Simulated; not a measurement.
# Charge state −1 of Ga_B in GaBO3 (R-3c), part 2 of 2

Aim: the structure, spin and electronic states of Ga_B in GaBO3 (R-3c) with charge −1. The model is a cell of 80 host atoms with 1 B taken out and 1 Ga put in.

Plane-wave PAW DFT, PBEsol; relaxation and single points of a defect supercell at fixed charge in a uniform background.

So far: Set-up; Relaxing the atoms, PBEsol.

### 3. Levels and charges at this geometry

Level of this step: plane-wave PAW DFT, PBEsol; single point of a charged defect supercell on the structure relaxed with PBEsol.

Defect states can disperse in a cell of this size, so the energy is taken again at a 2×2×2 shifted mesh, on the relaxed structure. This run also reports how far each state near the gap is spread, and the spin density at the nuclei.

The sampling is now a 2×2×2 shifted mesh.

qm1_M1.point/input.yaml reads:

```yaml
crystal:
  checkpoint: "../qm1_M1.relax.run"
  host: checkpoint
total_charge: -1
basis:
  ecutwfc: 420
  xc_grid: 2
hamiltonian:
  xc: pbesol
kpoints:
  mp_grid: { grid: [2, 2, 2], shift: [0.5, 0.5, 0.5] }
magnetization:
  spin_polarized: true
  initial_magnetization: 1
  spin_locking: { lock_magnetization: hard }
scf:
  occupations: { method: fermi_dirac, width: 0.01 }
  max_iter: 100
output:
  forces: true
  eigenvalues: true
  charged_corrections:
    epsilon: [3.9, 3.9, 3.48]
    static_epsilon: [10.39, 10.39, 11.08]
    defect_position: [0.625, 0.625, 0.125]
  eigenstates: { localisation: true }
  populations: true
  efg: {}
  band_densities: [{ bands: [v1, v1] }, { bands: [c1, c1] }]
  write_density: true
  write_potential: true
  volumetric_format: npy
  elf: true
checkpoint:
  read: "../qm1_M1.relax.run"
  write: "../qm1_M1.point.run"
  compress: false
  write_wavefunctions: false
  write_every: 100000
```

On the command line:

```console
$ dft run input.yaml --threads 4 --pin off --max-ram 7536MiB --backend cpu --events-out ev --progress --plain --runs-dir out
```

Numbers of over 12 decimals in the logs are rounded to 6 here.

Log:

```text
[...]
Warning: the atoms were moved onto the symmetric positions of the space group found under crystal.symmetry.tolerance 1.0e-5 (fractional; [...]
Warning: checkpoint.read: the run can stay near the saved state's solution: 68 site(s) moved relative to the saved geometry (max |Δs| = 8.982e-6 fractional); [...]
crystal.checkpoint: the structure is that of <dir>, a `relax` run, at its step 8: its result, under pbesol at a charge of -1 e; 80 atoms read, 0 with a starting moment; crystal.structure_sha256 for this input is
[...]
Crystal: 80 atoms, lattice volume = 688.139 Å³
Basis set: ecut = 420 eV, 13447 PW (Γ), exchange–correlation on 150×150×150 points (8 copies of the dense FFT grid, shifted against one another)
Bands: 358, of which v1, the nominal top of the filled ones, is band 278 counted from 1 (277 counted from 0)
Symmetry: 3 space group operations
[...]
k-points: 2 of 8 (time reversal used)
[...]
Starting moments: Σ|m| = 1 μB on 80 of 80 sites; this step starts from the density that it was given
[...]
iter 1 solved again at ethr=2.31e-6 eV; its pass at ethr=3.10e-3 eV (dr2=1.28e-2 eV) is discarded
[...]
SCF iter   7: F=-92882.369977 eV  HF=-92882.369977 eV  |F-HF|=3.13e-8  |Δ(HF+E_count)|=   4.31e-8  Δρ=1.41e-6 (↑1.41e-6 ↓1.36e-6)  dr2=3.68e-8  dr2_m=4.32e-10  M=1.000 μB ∫|m|=1.106 μB  ethr=1.80e-11  ⟨swp⟩=9.8  Hψ=8224  notcnv=0
SCF 1 converged in 7 iterations: F = -92882.369977 eV  dr2 = 3.68e-8
[...]
SCF converged after 7 iterations
[...]
Magnetization: 1.0000 μB (278.0000 up, 277.0000 down)
Absolute magnetization: 1.0197 μB (∫|ρ↑−ρ↓|, with the PAW one-centre terms)
[...]
Per-site moments (μB) at R_I (Å): [(0.011664, 0.811602), (0.010704, 0.812780), (0.00202057, 0.565070), [... 77 left out ...]
Free energy (F): -92882.369977 eV
[...]
Internal energy: -92882.365203 eV  (E = F + TS)
E sigma→0 (E₀):  -92882.367590 eV
Entropy (-TS):   -0.004774 eV (-0.060 meV/atom)
Fermi energy:    12.490046 (↑ 12.933375, ↓ 10.070066) eV
[...]
--- Forces (eV/Å), atoms counted from 1 ---
  atom   1  Ga     0.00579818     0.02584614     0.02548526
  atom   2  Ga     0.00015675    -0.00368190    -0.01017426
  [... 22 atoms left out ...]
  atom  25  O      0.02020605     0.01738414     0.01834151
  [... 2 atoms left out ...]
  atom  28  O     -0.00861594    -0.14379870     0.05519226
  [... 17 atoms left out ...]
  atom  46  O     -0.02515814     0.00880688     0.01834151
  [... 2 atoms left out ...]
  atom  49  O      0.12884130     0.06443773     0.05519226
  [... 13 atoms left out ...]
  atom  63  Ga    -0.00000000     0.00000000    -0.03872211
  [... 4 atoms left out ...]
  atom  68  O      0.03266748    -0.03515633     0.00329603
  atom  69  O      0.01411253     0.04586903     0.00329603
  atom  70  O     -0.04678001    -0.01071271     0.00329603
  [... 6 atoms left out ...]
  atom  77  O      0.00495208    -0.02619103     0.01834151
  [... 2 atoms left out ...]
  atom  80  O     -0.12022536     0.07936097     0.05519226
  max |Σ_I F_I| component: 3.28e-6 eV/Å
--- PAW observables at the nuclei: V_zz in 10²¹ V/m², potentials from the cell's mean, atoms counted from 1 ---
  [... 48 lines on atoms farther from the defect left out ...]
  atom  25  O  V_zz =    -9.537484   η = 0.6723   by run symmetry: allowed
            electrostatic potential = -625.034113 V   contact ρ = 2142.563873 e/Å³   contact ρ_s (e/Å³): all electrons +0.535757, valence +0.528724
  [... 4 lines on atoms farther from the defect left out ...]
  atom  28  O  V_zz =    -6.208036   η = 0.4776   by run symmetry: allowed
[...]
atom  46  O  V_zz =    -9.537484   η = 0.6723   by run symmetry: allowed
[...]
atom  49  O  V_zz =    -6.208036   η = 0.4776   by run symmetry: allowed
[...]
atom  63  Ga V_zz =   +10.510445   η = 0.0000   by run symmetry: allowed
[...]
atom  68  O  V_zz =    -9.004226   η = 0.1420   by run symmetry: allowed
[...]
atom  69  O  V_zz =    -9.004226   η = 0.1420   by run symmetry: allowed
[...]
atom  70  O  V_zz =    -9.004226   η = 0.1420   by run symmetry: allowed
[...]
atom  77  O  V_zz =    -9.537484   η = 0.6723   by run symmetry: allowed
[...]
atom  80  O  V_zz =    -6.208036   η = 0.4776   by run symmetry: allowed
[...]
F Makov-Payne    = n/a  (the rows are of the electrons' constant alone; dft place-levels tells what screens the charge)
[...]
--- Band table (eV) ---
[...]
[... further k-points left out ...]
--- Löwdin populations: 80 sites ---
  site symbol       q [e]    m [muB]
     0     Ga     12.0017     0.0312
     1     Ga     12.0001     0.0287
  [... 22 atoms left out ...]
    24      O      6.6564     0.0084
  [... 2 atoms left out ...]
    27      O      6.4935     0.0113
  [... 17 atoms left out ...]
    45      O      6.6564     0.0084
  [... 2 atoms left out ...]
    48      O      6.4935     0.0113
  [... 13 atoms left out ...]
    62     Ga     12.0284     0.0172
  [... 4 atoms left out ...]
    67      O      6.4875     0.0051
    68      O      6.4875     0.0051
    69      O      6.4875     0.0051
  [... 6 atoms left out ...]
    76      O      6.6564     0.0084
  [... 2 atoms left out ...]
    79      O      6.4935     0.0113
  spilling = 0.004433 (of n_electrons = 555.000000)
--- Band densities, each state counted as filled ---
  window                                       electrons  max residual (eV)  cut levels
  bands: [v1, v1]                    1.000000 + 1.000000             2.4e-4           0
  bands: [c1, c1]                    1.000000 + 1.000000             2.5e-4           0
```

It took 92 s on 4 threads of Arm Neoverse V2, shared host; peak memory 4.6 GiB.

In the SCF lines HF is the Harris–Foulkes energy and dr2 the Hartree energy of the density residual, in eV; the loop may stop once dr2 is under the threshold and the program's other checks hold. Hψ counts applications of the Hamiltonian.

Under PBEsol at a 2×2×2 shifted mesh the largest force component on this structure is 0.14 eV/Å, so it isn't at rest in these settings.

States next to the filling edge at the first k-point, on the run's own zero (eigenstates.tsv). The participation number counts the atoms that a state is spread over, of 80; bands count from 0.

| spin | band | energy (eV) | occupation | participation | largest share on | share |
| --- | --- | --- | --- | --- | --- | --- |
| down | 271 | 7.673 | 1.00 | 23.1 | O9 | 0.08 |
| down | 272 | 7.711 | 1.00 | 29.9 | O27 | 0.06 |
| down | 273 | 7.715 | 1.00 | 40.0 | O15 | 0.04 |
| down | 274 | 8.057 | 1.00 | 8.1 | O25 | 0.20 |
| down | 275 | 8.068 | 1.00 | 10.0 | O25 | 0.17 |
| down | 276 | 8.073 | 1.00 | 9.3 | O25 | 0.18 |
| down | 277 | 12.054 | 0.00 | 66.5 | Ga62 | 0.03 |
| down | 278 | 12.559 | 0.00 | 62.6 | Ga62 | 0.04 |
| down | 279 | 13.474 | 0.00 | 31.0 | Ga62 | 0.11 |
| down | 280 | 13.635 | 0.00 | 61.6 | Ga1 | 0.03 |
| down | 281 | 13.645 | 0.00 | 58.3 | Ga2 | 0.03 |
| up | 273 | 7.705 | 1.00 | 40.0 | O15 | 0.04 |
| up | 274 | 8.044 | 1.00 | 8.1 | O25 | 0.20 |
| up | 275 | 8.056 | 1.00 | 10.1 | O25 | 0.17 |
| up | 276 | 8.061 | 1.00 | 9.4 | O25 | 0.18 |
| up | 277 | 12.008 | 1.00 | 66.3 | Ga62 | 0.03 |
| up | 278 | 12.511 | 1.00 | 62.3 | Ga62 | 0.04 |
| up | 279 | 13.422 | 0.00 | 30.5 | Ga62 | 0.11 |
| up | 280 | 13.592 | 0.00 | 61.7 | Ga1 | 0.03 |
| up | 281 | 13.604 | 0.00 | 58.4 | Ga2 | 0.03 |
| up | 282 | 13.738 | 0.00 | 44.2 | B64 | 0.08 |
| up | 283 | 13.920 | 0.00 | 51.5 | Ga2 | 0.04 |

Valence electrons by atom (Löwdin), nearest atoms first, with the excess over far atoms of the same element, which can also hold differences between inequivalent host sites (the log counts sites from 0):

| atom | distance from the centre (Å) | electrons | excess |
| --- | --- | --- | --- |
| Ga63 | 0.72 | 12.028 | 0.029 |
| O46 | 1.65 | 6.656 | 0.164 |
| O77 | 1.65 | 6.656 | 0.164 |
| O25 | 1.66 | 6.656 | 0.164 |
| O49 | 2.75 | 6.493 | 0.002 |
| O28 | 2.75 | 6.493 | 0.002 |
| O80 | 2.75 | 6.493 | 0.002 |
| O68 | 2.87 | 6.488 | -0.004 |

The atoms' spheres hold 0.47 of the 1 μB, none over 0.03 μB.

Contact couplings A = (2/3) μ0 ge μB gN μN ρs / (2S h), for each element's most abundant magnetic isotope:

| atom | isotope | distance from the centre (Å) | contact spin density (e/Å³) | A (MHz) |
| --- | --- | --- | --- | --- |
| Ga62 | 69Ga | 3.66 | 7.56 | 1205.4 |
| Ga21 | 69Ga | 3.02 | 3.51 | 559.1 |
| Ga41 | 69Ga | 3.01 | 3.51 | 559.1 |
| Ga71 | 69Ga | 3.01 | 3.51 | 559.1 |
| Ga22 | 69Ga | 2.88 | 3.40 | 542.6 |
| Ga42 | 69Ga | 2.88 | 3.40 | 542.6 |
| Ga72 | 69Ga | 2.88 | 3.40 | 542.6 |
| Ga1 | 69Ga | 5.78 | 3.37 | 537.5 |
| Ga31 | 69Ga | 5.78 | 3.37 | 537.5 |
| Ga51 | 69Ga | 5.78 | 3.37 | 537.5 |

Spin density in the ac plane at fractional y = 0.625, through the centre, with atoms of B and O and Ga within 0.45 Å of it.

Values in units of 1e-2 e/Å³, 13 rows by 16 columns, each cell a mean:
```
 0.0  0.0  0.1  0.0  1.2  1.1  0.5  0.7  0.1  0.1  0.2  0.1  1.2  0.5  0.2  0.3
 0.2  0.0  0.0  0.2  0.2  0.2  0.1  0.5  0.3  0.1  0.0  0.2  0.2  0.4  0.0  0.2
 0.1  0.1  0.0  0.1  0.3  0.3  0.1  0.1  0.2  0.1  0.0  0.1  0.3  0.2  0.0  0.0
 0.0  0.1  0.1  0.1  0.0  0.1  0.2  0.1  0.1  0.1  0.2  0.1  0.0  0.1  0.1  0.1
 0.1  0.2  0.3  0.2  0.1  0.0  0.0  0.1  0.2  0.3  0.4  0.2  0.0  0.0  0.0  0.1
 0.1  0.2  0.2  0.1  0.1  0.1  0.1  0.0  0.1  0.3  0.3  0.1  0.1  0.1  0.1  0.0
 0.0  0.0  0.1  0.0  0.5  0.2  0.3  0.2  0.0  0.0  0.1  0.1  0.5  0.2  0.2  0.2
 0.1  0.0  0.1  0.2  0.5  0.8  0.1  0.3  0.1  0.0  0.0  0.1  0.3  0.4  0.1  0.3
 0.1  0.0  0.0  0.3  0.4  0.2  0.0  0.1  0.2  0.0  0.0  0.1  0.3  0.1  0.0  0.1
 0.1  0.1  0.1  0.1  0.2  0.3  0.3  0.1  0.1  0.1  0.0  0.0  0.1  0.2  0.1  0.1
 0.1  0.2  0.3  0.1  0.0  0.1  0.1  0.3  0.2  0.1  0.1  0.0  0.0  0.0  0.0  0.1
 0.2  0.5  0.3  0.2  0.1  0.1  0.0  0.1  0.4 -0.3  0.1  0.1  0.1  0.0  0.0  0.0
 0.0  0.2  0.3  0.0  0.2  0.2  0.5  0.2  0.2  0.3  0.2  0.0  0.1  0.1  0.3  0.1
```
Columns run along a (10.8 Å), rows up along c (10.8 Å). Atoms in or near the plane, at fractional coordinates: B at (0.12, 0.13), O at (0.28, 0.47), B at (0.13, 0.62), O at (0.27, 0.97), Ga at (0.60, 0.10), O at (0.78, 0.47), B at (0.63, 0.62), O at (0.80, 0.94).

ELF in the ac plane at fractional y = 0.625, through the centre, with atoms of B and O and Ga within 0.45 Å of it. It is the smooth field of the valence electrons, not physical close to the nuclei.

Ten even steps from '_' (0.02) to '@' (0.85), each cell a mean:
```
++##++..__--####==##%%==....--**##++::..::++%%****%%++....::
==##%%++..__--##%%%%@@##::..::++%%%%++::..::##%%++##%%==..::
::++####==..__::++%%%%**::....::++%%##==..__::**%%@@@@**::..
__::==++--..__....::--::..______..==++--..__....==####++..__
______....____........______________....____........::..____
__....________--==--::..________....________--==--::..______
..::::::..____--**##**==..____..::--::..____--####**--..____
..--::::::::__..==##%%##==..__::--::::::..__..++%%%%##==..__
..--::____..::__..--****++::__..--::____::::__..==**##++::__
__..::..__--**==..__..::::..____..::....==**==..__::----..__
______::==%%@@@@##--..______________::++%%@@@@##--..________
--::____::##@@%%##%%++......::--::..__::##@@####%%++......::
**##++..__::####==**%%==....--**##++..__--####==##%%==....--
++%%%%++..__--##%%%%@@%%::..::++%%%%++..__--##%%%%@@##::..::
--**%%##==____::++%%%%##--....::**%%##==..__::++%%%%##--__..
__::==++==..__....::----..______::==++--..__....::----..____
______....____........____________......____........________
__....________::====--..____________________--====::..______
..::----..____::**%%##++::........__________--####**==..____
::--::::::::____==##%%%%++....::......______..++%%%%##==..__
..--::____::::____--**##++::....____....______..==**##++::__
__..::....++**==..__..::::......______....::..____..::::..__
______::++@@@@%%**--..________....______::==**++::__________
--::____::##@@####%%==......::----......::**@@@@%%==......::
```
Columns run along a (10.8 Å), rows up along c (10.8 Å). Atoms in or near the plane, at fractional coordinates: B at (0.12, 0.13), O at (0.28, 0.47), B at (0.13, 0.62), O at (0.27, 0.97), Ga at (0.60, 0.10), O at (0.78, 0.47), B at (0.63, 0.62), O at (0.80, 0.94).

Valence density in the ac plane at fractional y = 0.625, through the centre, with atoms of B and O and Ga within 0.45 Å of it. It is the smooth field of the valence electrons, not physical close to the nuclei.

Ten steps, logarithmic in the rise over the least value, from '0' (0 e/Å³) to '9' (21 e/Å³), each cell a mean:
```
221001367642112232112357652122
233100135653112233211136764212
223210012332111123210013554211
011111011111000011110011233210
000000012110000000000011111100
110000012221000111000012221000
112100012332101122100012332100
122221001233100123210001233100
012222100122110012222100122210
001223210001100001223310011100
000123443100000000124443100000
100012566421111100013566421111
221001367742112221001367642112
233100136653112233100135653112
223210012342101123210012332101
011210011111000011211011111000
000000011110000000000012110000
111000012211000000000012221000
122100002332111110000012332100
122220001233211232100001233100
012222100122211367520000122110
001223310001111269952100001100
000124443100011136873221100000
100013566421111112343345321111
```
Columns run along a (10.8 Å), rows up along c (10.8 Å). Atoms in or near the plane, at fractional coordinates: B at (0.12, 0.13), O at (0.28, 0.47), B at (0.13, 0.62), O at (0.27, 0.97), Ga at (0.60, 0.10), O at (0.78, 0.47), B at (0.63, 0.62), O at (0.80, 0.94).

From the caveats of place-levels on the PBEsol run of this state at a 2×2×2 shifted mesh, each cut to its opening words:

- charge −1 (1 μB): it parts from the run at its places by a charge that spreads by about 2.7 Å along one vector (1.3 Å or more is wide), by its potential at epsilon [3.9, 3.9, [...]
- charge −1 (1 μB): a band-filling correction moves a carrier to the host's band edge, which changes its energy by -0.797 eV
- charge −1 (1 μB): the far atoms show a dipole or second moment of the defect's charge, for which the correction takes or leaves out 0.062 eV: further moments aren't read, and [...]
- charge −1 (1 μB): its displacements don't fall off away from the defect: farther atoms stand 0.017 Å off the host's places
- charge −1 (1 μB): its moments are held at its close (magnetization.spin_locking), by a field of 0.440 eV a Bohr magneton, and its energy and levels are of the state that this [...]

### 4. Results

| Quantity | Value |
| --- | --- |
| charge | −1 |
| total moment | 1.00 μB, locked in the input |
| energy gained in the first finished relaxation of this state as set up | 17.66 eV, from the randomly displaced start |
| largest displacement from the ideal sites | 0.72 Å |
| neighbours of Ga63 | O 1.81, O 1.81, O 1.81, O 2.19, O 2.19, O 2.19 Å |
| move of Ga63 off its site | 0.72 Å |
| states at the filling edge | filled in part |

In words: At charge −1 the cell relaxes by 17.66 eV from its start (a figure that depends in part on that start) in its first finished relaxation; after the last one (PBEsol) atoms stand up to 0.72 Å from the ideal sites. place-levels (PBEsol) holds charge −1 at 1 μB, and puts (0/−1) at 4.17 eV (with band filling) above the valence top, with a gap of 4.17 eV. The energy fell by 17.657 eV from the randomly displaced start; against the sites as typed, Ga63 ends farthest off, by 0.72 Å, once the mean shift is taken out. Ga63 ends 0.72 Å from where it was put, so the defect's name tells the start alone. Against a neutral run at the same places, place-levels reads the difference in charge as wide (2.67 Å where it is widest against the cell, wide from 1.32 Å); the carrier so read can be that of either run. Under PBEsol at a 2×2×2 shifted mesh, some levels at the filling edge are filled in part, under a smearing of 0.01 eV. Under PBEsol at a 2×2×2 shifted mesh, the place-levels run that reads this state adds a band-filling term of -0.80 eV, which it does where it finds carriers beyond a band edge of the host. Under PBEsol the spin or a carrier reads as spread out; as far as it is, those hyperfine couplings shrink as the cell grows and aren't those of a centre alone. Keep in mind: PBEsol makes the gap too small and tends to spread out bound carriers; force components of up to 0.14 eV/Å remain in a run at the final settings.

[Logs are printed without paths, hosts, clocks, repeated set-up lines and the standing remarks that a program may print on its own settings, such as how far it seeks lower states.]

[Hosts, paths, dates, database ids (printed as entryN), source tags and the programs' standing remarks are cut or masked in the printed files.]

[A defect's name tells the site on which it was built; relaxed atoms can leave that site.]

[For some hosts the program warned that the k-mesh of the response run may be too coarse for force constants and the static dielectric constant; such warnings are not shown here.]
